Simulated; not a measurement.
**BeSe: convergence and level of theory in optics**

Aim: to see which settings the spectrum of BeSe depends on, and what each costs. The cell comes from an older database entry, whose edges can differ from later determinations, mostly by under a per cent.

Method: DFT, PBE, plane-wave PAW, default files, scalar-relativistic, independent-particle optical response without local fields.

The database entry behind the starting cell differs from later determinations by our own check (about 1.3 % short), so it need not match the best structure at ambient conditions.

In doubt: masses and optical values from hybrid runs of this build are listed as unsure, which bears on optical spectra.

**1. The starting structure**

It takes space group F-43m (No. 216, cubic). The conventional cell has a = 5.070 Å, b = 5.070 Å, c = 5.070 Å, α = 90.00°, β = 90.00°, γ = 90.00°. Nearest to Se lie 4 Be at 2.20 Å. Be has 4 Se at 2.20 Å nearest. Farther neighbours and most contacts between anions are not listed.

**2. Spectrum**

The spectrum is a sum over vertical transitions between filled and empty bands at the fixed density, so many empty bands are needed.

input.yaml reads:

```yaml
crystal:
  lattice:
    - [0.0, 2.535, 2.535]
    - [2.535, 0.0, 2.535]
    - [2.535, 2.535, 0.0]
  atoms:
    - { symbol: Se, position: [0.75, 0.75, 0.75] }
    - { symbol: Be, position: [0.0, 0.0, 0.0] }
kpoints:
  mp_grid: { grid: [8, 8, 8] }
scf:
  occupations: { method: fixed }
hamiltonian:
  xc: pbe
  pseudopotentials: { kind: paw }
output:
  optics:
    e_range: [0, 20]
    de: 0.05
    sigma: 0.15
    nscf_kmesh: { grid: [10, 10, 10] }
    bands: { spectra_wanted_up_to: 20 }
```

Run with:

```bash
dft run input.yaml --threads 4 --pin off --max-ram 8192MiB --backend cpu --events-out ev --progress --plain --runs-dir out
```

Numbers of over 12 decimals in the logs are rounded to 6 here.

Output:

```text
[...]
Crystal: 2 atoms, lattice volume = 32.581 Å³
Basis set: ecut = 420 eV, 609 PW (Γ)
Bands: 13, of which v1, the nominal top of the filled ones, is band 9 counted from 1 (8 counted from 0)
[...]
Space group: F-43m (ITA 216), of the structure as read, at distance tolerance 3.2e-5 Å
k-points: 29 of 512 (time reversal used)
[...]
preconditioner: auto → none  [insulator: Δε(μ)=2.533 eV  Ē_g=12.417 eV  n_scr=8 (ndim 8)  ℏωp=18.4 eV  f_vac=0.008  ε∞_Penn≈3.2]
[...]
SCF 1 converged in 7 iterations: F = -5563.403486 eV  dr2 = 7.51e-12
[...]
SCF converged after 7 iterations
Free energy (F): -5563.403486 eV
[...]
Fermi energy:    7.557423 eV
[...]
(head of the table of spectra)
# eps_inf(xx yy zz) = 6.522968 6.522968 6.522968
# eps_inf_bands = all
# eps_inf_summed_bands(xx yy zz) = 6.498404 6.498404 6.498404
# eps_inf_completed(xx yy zz) = 6.522968 6.522968 6.522968
# k_sum = mesh_cells
# eps2_relative_error = 0.0009
# eps_inf_relative_error = 0.0037
# f_sum_n_eff(xx yy zz) = 8.411496 8.411496 8.411496 of n_electrons = 18.000000
# f_sum_n_eff_momentum_only(xx yy zz) = 8.186964 8.186964 8.186964
# n_bands = 27
# n_bands_set_by = photon_energy
# valid_up_to_ev = 31.015925
# evaluated_top_ev = 83.400000
# all_electron_strengths = true
# band_completion = completed
# lanczos_steps = 6
# wanted_up_to_ev = 20.000000
# change_inside_cells = 0.0001 (estimated)
```

It took 6.6 s on 4 threads of Arm Neoverse V1, shared host; peak memory 0.54 GiB; 24 s of CPU time.

Read-outs, printed or worked out from the files:

| Property | Result |
| --- | --- |
| electronic dielectric constant ε∞, mean over x, y and z (by symmetry where fewer were run) | 6.523 |
| absorption onset, first axis (α over 10⁴ cm⁻¹, or the direct gap if that lies higher) | 4.695 eV |
| main peak of Im epsilon, first axis | 6.314 eV |
| least direct gap on the mesh | 4.695 eV |
| bands summed | 27 |
| spectra valid up to | 31.02 eV |
| program's estimate of the k-sum error in Im epsilon | 0.09 % |
| electrons in the f-sum | 8.411 |

Im ε, any direction against photon energy; read off at these points:

```csv
photon energy (eV),"Im ε, any direction"
4.00,0
4.50,0.0183
5.00,3.65
5.50,12.4
6.00,19.3
6.30,27.8
6.50,21.0
7.00,12.9
7.50,11.1
8.00,8
8.50,5.95
9.00,4.41
9.50,3.38
10.00,2.60
10.50,2.05
11.00,2.16
11.50,1.73
12.00,1.47
12.50,1.41
13.00,1.19
13.50,0.985
14.00,0.867
14.50,0.766
15.00,0.638
15.50,0.596
16.00,0.585
16.50,0.499
17.00,0.472
17.50,0.460
18.00,0.406
18.50,0.380
19.00,0.388
19.50,0.332
20.00,0.264
```

The Im ε, any direction has its highest peak at 6.3 eV. 

**3. Base functional on a coarse mesh, 8×8×8**

To tell the functional's effect from that of the sum over k, the base functional is repeated as a sum at the points of a coarse mesh.

input.yaml, the sections that differ from step 2:

```yaml
kpoints:
  mp_grid: { grid: [6, 6, 6] }
scf:
  occupations: { method: fixed }
  n_extra_bands: 12
output:
  optics:
    e_range: [0, 12]
    de: 0.05
    sigma: 0.2
    nscf_kmesh: { grid: [8, 8, 8] }
    kdotp_interpolation: "off"
    bands: scf
# crystal, hamiltonian: as in step 2
```

Output:

```text
[...]
Crystal: 2 atoms, lattice volume = 32.581 Å³
Basis set: ecut = 420 eV, 609 PW (Γ)
Bands: 21, of which v1, the nominal top of the filled ones, is band 9 counted from 1 (8 counted from 0)
[...]
k-points: 16 of 216 (time reversal used)
[...]
SCF 1 converged in 8 iterations: F = -5563.399159 eV  dr2 = 7.16e-13
[...]
SCF converged after 8 iterations
Free energy (F): -5563.399159 eV
[...]
Fermi energy:    7.559694 eV
[...]
(head of the table of spectra)
# eps_inf(xx yy zz) = 6.547448 6.547448 6.547448
# eps_inf_bands = summed_by_request
# eps_inf_summed_bands(xx yy zz) = 6.547448 6.547448 6.547448
# k_sum = mesh_points (output.optics.kdotp_interpolation: off)
# eps_inf_relative_error = 0.0194
# f_sum_n_eff(xx yy zz) = 8.036991 8.036991 8.036991 of n_electrons = 18.000000
# f_sum_n_eff_momentum_only(xx yy zz) = 8.035846 8.035846 8.035846
# n_bands = 21
# valid_up_to_ev = 22.970079
# evaluated_top_ev = 76.650000
# all_electron_strengths = true
```

The job ended after 1.4 s (4 threads; peak memory 0.27 GiB; 4.1 s of CPU time).

Numbers from this step:

| Item | Value |
| --- | --- |
| electronic dielectric constant ε∞, mean over x, y and z (by symmetry where fewer were run) | 6.547 |
| least direct gap on the mesh | 4.694 eV |
| bands summed | 21 |
| spectra valid up to | 22.97 eV |
| electrons in the f-sum | 8.037 |

The sum runs over mesh points 0.27 Å⁻¹ apart with no interpolation, so peaks are partly noise of the mesh and static values carry its error.

The runs together. The Im ε by photon energy; read off at these points:

```csv
photon energy (eV),base run,"base functional on a coarse mesh, 8×8×8"
4.00,0,0
4.50,0.0183,0.239
5.00,3.65,5.23
5.50,12.4,14.6
6.00,19.3,19.7
6.25,26.9,28.8
6.30,27.8,27.3
6.50,21.0,11.4
7.00,12.9,13.6
7.50,11.1,10.7
7.75,9.80,15.5
8.00,8,12.6
8.50,5.95,8.20
9.00,4.41,1.41
9.50,3.38,1.49
10.00,2.60,1.26
10.50,2.05,2.40
11.00,2.16,2.90
11.50,1.73,2.00
12.00,1.47,2.07
12.50,1.41,-
13.00,1.19,-
13.50,0.985,-
14.00,0.867,-
14.50,0.766,-
15.00,0.638,-
15.50,0.596,-
16.00,0.585,-
16.50,0.499,-
17.00,0.472,-
17.50,0.460,-
18.00,0.406,-
18.50,0.380,-
19.00,0.388,-
19.50,0.332,-
20.00,0.264,-
```

ε∞ goes from 6.52 to 6.55 and the least direct gap stays at 4.69 eV, in 22 % of the base run's time. The lines are 0.2 eV wide here and 0.15 eV there, which moves peaks by itself. This run lacks the estimate for the higher bands; the summed bands alone gave 6.50 in the other.

**4. Hybrid HSE06**

With a share of exact exchange the empty bands move up; the electron-hole attraction is still left out at this level.

This step: DFT, HSE06, plane-wave PAW, default files, scalar-relativistic, independent-particle optical response without local fields.

input.yaml: that of step 3 with these lines changed.

```diff
@@ -14,3 +14,3 @@
 hamiltonian:
-  xc: pbe
+  xc: hse06
   pseudopotentials: { kind: paw }
@@ -22,3 +22,2 @@
     nscf_kmesh: { grid: [8, 8, 8] }
-    kdotp_interpolation: "off"
     bands: scf
```

Output:

```text
[...]
Crystal: 2 atoms, lattice volume = 32.581 Å³
Basis set: ecut = 420 eV, 609 PW (Γ)
Bands: 21, of which v1, the nominal top of the filled ones, is band 9 counted from 1 (8 counted from 0)
[...]
k-points: 16 of 216 (time reversal used)
[...]
SCF 4 converged in 2 iterations: F = -5565.208440 eV  dr2 = 2.57e-12
[...]
Free energy (F): -5565.208440 eV
[...]
Fermi energy:    6.987929 eV
[...]
(head of the table of spectra)
# eps_inf(xx yy zz) = 5.488052 5.488052 5.488052
# eps_inf_bands = summed_by_request
# eps_inf_summed_bands(xx yy zz) = 5.488052 5.488052 5.488052
# k_sum = mesh_points (a hybrid's exchange is known at the k-points alone)
# f_sum_n_eff(xx yy zz) = 8.987511 8.987511 8.987511 of n_electrons = 18.000000
# f_sum_n_eff_momentum_only(xx yy zz) = 7.121730 7.121730 7.121730
# n_bands = 21
# valid_up_to_ev = 14.167333
# evaluated_top_ev = 82.200000
# all_electron_strengths = true
```

Elapsed: 6.8 min, on 4 threads; peak memory 1.2 GiB; 26 min of CPU time.

Numbers from this step:

| Quantity | Value |
| --- | --- |
| electronic dielectric constant ε∞, mean over x, y and z (by symmetry where fewer were run) | 5.488 |
| least direct gap on the mesh | 5.807 eV |
| spectra valid up to | 14.17 eV |
| electrons in the f-sum | 8.988 |

The sum runs over mesh points 0.27 Å⁻¹ apart with no interpolation, so peaks are partly noise of the mesh and static values carry its error.

The Im ε has structure finer than the step of the table below, so its rows give means over 0.5 eV, whole bins alone (the curve runs from 0 to 12 eV). Peaks (eV: height): yardstick 6.25: 28.8, 7.10: 15.3, 7.75: 15.5; hybrid HSE06 7.35: 25.7, 8.25: 14.3, 9.00: 14.5.

The runs together. Im ε against photon energy; means over each step:

```csv
photon energy (eV),yardstick,hybrid HSE06
4.0,3.7e-4,0
4.5,0.454,0
5.0,4.90,0
5.5,13.9,0.170
6.0,21.7,3.55
6.5,14.7,10.3
7.0,11.8,17.0
7.5,11.4,17.2
8.0,13.2,8.88
8.5,8.17,10.2
9.0,2.08,13.2
9.5,1.68,10.1
10.0,1.46,4.53
10.5,2.51,1.66
11.0,2.87,1.65
11.5,2.16,1.45
```

Against “base functional on a coarse mesh, 8×8×8”: ε∞ goes from 6.55 to 5.49 and the least direct gap goes from 4.69 to 5.81 eV, at 283 times that run's time.

**5. Functional LDA**

Another local or semilocal functional on the same cell shows how much of the result is the choice of functional.

This step: DFT, LDA, plane-wave PAW, default files, scalar-relativistic, independent-particle optical response without local fields.

input.yaml reads:

```yaml
crystal:
  lattice:
    - [0.0, 2.535, 2.535]
    - [2.535, 0.0, 2.535]
    - [2.535, 2.535, 0.0]
  atoms:
    - { symbol: Se, position: [0.75, 0.75, 0.75] }
    - { symbol: Be, position: [0.0, 0.0, 0.0] }
kpoints:
  mp_grid: { grid: [8, 8, 8] }
scf:
  occupations: { method: fixed }
hamiltonian:
  xc: lda
  pseudopotentials: { kind: paw }
output:
  optics:
    e_range: [0, 20]
    de: 0.05
    sigma: 0.15
    nscf_kmesh: { grid: [10, 10, 10] }
    bands: { spectra_wanted_up_to: 20 }
```

Output:

```text
[...]
Crystal: 2 atoms, lattice volume = 32.581 Å³
Basis set: ecut = 420 eV, 609 PW (Γ)
Bands: 13, of which v1, the nominal top of the filled ones, is band 9 counted from 1 (8 counted from 0)
[...]
k-points: 29 of 512 (time reversal used)
[...]
SCF 1 converged in 7 iterations: F = -5473.135655 eV  dr2 = 1.18e-12
[...]
SCF converged after 7 iterations
Free energy (F): -5473.135655 eV
[...]
Fermi energy:    7.309152 eV
[...]
(head of the table of spectra)
# eps_inf(xx yy zz) = 6.675478 6.675478 6.675478
# eps_inf_bands = all
# eps_inf_summed_bands(xx yy zz) = 6.650713 6.650713 6.650713
# eps_inf_completed(xx yy zz) = 6.675478 6.675478 6.675478
# k_sum = mesh_cells
# eps2_relative_error = 0.0009
# eps_inf_relative_error = 0.0037
# f_sum_n_eff(xx yy zz) = 8.398850 8.398850 8.398850 of n_electrons = 18.000000
# f_sum_n_eff_momentum_only(xx yy zz) = 8.187016 8.187016 8.187016
# n_bands = 27
# n_bands_set_by = photon_energy
# valid_up_to_ev = 30.924460
# evaluated_top_ev = 83.400000
# all_electron_strengths = true
# band_completion = completed
# lanczos_steps = 6
# wanted_up_to_ev = 20.000000
# change_inside_cells = 0.0001 (estimated)
```

It took 6.6 s on 4 threads; peak memory 0.54 GiB.

This step gave:

| Item | Value |
| --- | --- |
| electronic dielectric constant ε∞, mean over x, y and z (by symmetry where fewer were run) | 6.675 |
| absorption onset, first axis (α over 10⁴ cm⁻¹, or the direct gap if that lies higher) | 4.486 eV |
| main peak of Im epsilon, first axis | 6.223 eV |
| least direct gap on the mesh | 4.486 eV |
| bands summed | 27 |
| spectra valid up to | 30.92 eV |
| electrons in the f-sum | 8.399 |

The Im ε has structure finer than the step of the table below, so its rows give means over 1 eV, whole bins alone (the curve runs from 0 to 20 eV). Peaks (eV: height): base run 6.3: 27.8; functional LDA 6.2: 27.8.

The runs together. Im ε against photon energy; means over each step:

```csv
photon energy (eV),base run,functional LDA
3,0,0
4,7.8e-4,0.0302
5,4.28,5.87
6,20.2,20.9
7,13.7,12.9
8,8.30,8.01
9,4.49,4.31
10,2.62,2.52
11,2.07,2.02
12,1.52,1.46
13,1.19,1.16
14,0.875,0.862
15,0.655,0.649
16,0.568,0.563
17,0.474,0.476
18,0.413,0.405
19,0.376,0.378
```

ε∞ goes from 6.52 to 6.68, the least direct gap goes from 4.69 to 4.49 eV, the onset goes from 4.69 to 4.49 eV and the main peak goes from 6.31 to 6.22 eV, at about the same cost.

**6. Spin-orbit coupling**

Does spin-orbit coupling matter here? It needs spinor wave functions, so it costs several times more.

This step: DFT, PBE, plane-wave PAW, default files, with spin-orbit coupling, independent-particle optical response without local fields.

input.yaml: that of step 5 with these lines changed.

```diff
@@ -13,4 +13,7 @@
 hamiltonian:
-  xc: lda
-  pseudopotentials: { kind: paw }
+  xc: pbe
+  pseudopotentials: { kind: paw_fr }
+magnetization:
+  noncollinear: true
+  spin_orbit: true
 output:
```

Output:

```text
[...]
Crystal: 2 atoms, lattice volume = 32.581 Å³
Basis set: ecut = 420 eV, 609 PW (Γ)
Bands: 26, of which v1, the nominal top of the filled ones, is band 18 counted from 1 (17 counted from 0)
[...]
k-points: 29 of 512 (time reversal used)
[...]
SCF 1 converged in 9 iterations: F = -5563.565771 eV  dr2 = 9.51e-13
[...]
SCF converged after 9 iterations
Magnetization: |M| = 0.0000 μB,  M = (+0.0000, +0.0000, +0.0000) μB
[...]
Free energy (F): -5563.565771 eV
[...]
Fermi energy:    7.702334 eV
[...]
(head of the table of spectra)
# eps_inf(xx yy zz) = 6.526141 6.526141 6.526141
# eps_inf_bands = all
# eps_inf_summed_bands(xx yy zz) = 6.500772 6.500772 6.500772
# eps_inf_completed(xx yy zz) = 6.526141 6.526141 6.526141
# k_sum = mesh_cells
# eps2_relative_error = 0.0008
# eps_inf_relative_error = 0.0037
# f_sum_n_eff(xx yy zz) = 8.358073 8.358073 8.358073 of n_electrons = 18.000000
# f_sum_n_eff_momentum_only(xx yy zz) = 8.167423 8.167423 8.167423
# n_bands = 52
# n_bands_set_by = photon_energy
# valid_up_to_ev = 28.190554
# evaluated_top_ev = 83.100000
# all_electron_strengths = true
# band_completion = completed
# lanczos_steps = 6
# wanted_up_to_ev = 20.000000
# change_inside_cells = 0.0001 (estimated)
```

Elapsed: 38 s, on 4 threads; peak memory 0.92 GiB; 2.5 min of CPU time.

Read-outs, printed or worked out from the files:

| Quantity | Value |
| --- | --- |
| electronic dielectric constant ε∞, mean over x, y and z (by symmetry where fewer were run) | 6.526 |
| absorption onset, first axis (α over 10⁴ cm⁻¹, or the direct gap if that lies higher) | 4.551 eV |
| main peak of Im epsilon, first axis | 6.307 eV |
| least direct gap on the mesh | 4.551 eV |
| bands summed | 52 |
| spectra valid up to | 28.19 eV |
| program's estimate of the k-sum error in Im epsilon | 0.08 % |
| electrons in the f-sum | 8.358 |

The runs together. The Im ε by photon energy; read off at these points:

```csv
photon energy (eV),base run,spin-orbit coupling
4.00,0,0
4.50,0.0183,0.140
5.00,3.65,3.77
5.50,12.4,12.2
6.00,19.3,19.4
6.30,27.8,27.6
6.50,21.0,20.7
7.00,12.9,13.3
7.50,11.1,11.2
8.00,8,8.07
8.50,5.95,5.96
9.00,4.41,4.42
9.50,3.38,3.39
10.00,2.60,2.60
10.50,2.05,2.09
11.00,2.16,2.15
11.50,1.73,1.72
12.00,1.47,1.48
12.50,1.41,1.41
13.00,1.19,1.19
13.50,0.985,0.988
14.00,0.867,0.866
14.50,0.766,0.768
15.00,0.638,0.646
15.50,0.596,0.597
16.00,0.585,0.584
16.50,0.499,0.501
17.00,0.472,0.472
17.50,0.460,0.461
18.00,0.406,0.407
18.50,0.380,0.382
19.00,0.388,0.385
19.50,0.332,0.334
20.00,0.264,0.266
```

ε∞ hardly moves (6.523 to 6.526), the least direct gap goes from 4.69 to 4.55 eV, the onset goes from 4.69 to 4.55 eV and the main peak stays at 6.31 eV, at 5.9 times the base run's time.

**7. The ladder**

Times are for 4 threads of Arm Neoverse V1, shared host. The runs compared:

```csv
no.,run,"electronic dielectric constant ε∞, mean over x, y and z (by symmetry where fewer were run)",least direct gap on the mesh (eV),time,memory (GiB)
1,spectrum,6.523,4.695,6.6 s,0.54
2,"base functional on a coarse mesh, 8×8×8 (k not converged)",6.547,4.694,1.4 s,0.27
3,hybrid HSE06 (k not converged),5.488,5.807,6.8 min,1.2
4,functional LDA,6.675,4.486,6.6 s,0.54
5,spin-orbit coupling,6.526,4.551,38 s,0.92
```

**8. Outcome**

```yaml
electronic_dielectric_constant_eps_infinity_mean_over_x_y_and_z_by_symmetry_where_fewer_were_run_independent_particles: 6.52
absorption_onset_first_axis_alpha_over_1e4_cm_minus1_or_the_direct_gap_if_that_lies_higher: 4.69 eV
main_peak_of_im_epsilon_first_axis: 6.31 eV
```

**Reading.** ε∞ moves most in “hybrid HSE06, against base functional on a coarse mesh, 8×8×8” (-16 %) and “functional LDA” (+2 %). It changes by under 1 % in “spin-orbit coupling”. Lines 0.15 eV wide carry a tail of absorption under the direct gap, past the threshold already at 4.60 eV. Across the runs of step 7 the electronic dielectric constant ε∞, mean over x, y and z (by symmetry where fewer were run) runs from 5.49 (hybrid HSE06 (k not converged)) to 6.68 (functional LDA), while the wall time spans a factor of 283. Excitons and phonon-assisted transitions are missing, and so are local fields; PBE gaps are as a rule too small, which pulls the onset down and ε∞ up. In the base run ε includes the program's bounded estimate of what the bands above those summed add.

[Logs are printed without paths, hosts, clocks, repeated set-up lines and the standing remarks that a program may print on its own settings, such as how far it seeks lower states.]

[Hosts, paths, dates, database ids (printed as entryN), source tags and the programs' standing remarks are cut or masked in the printed files.]
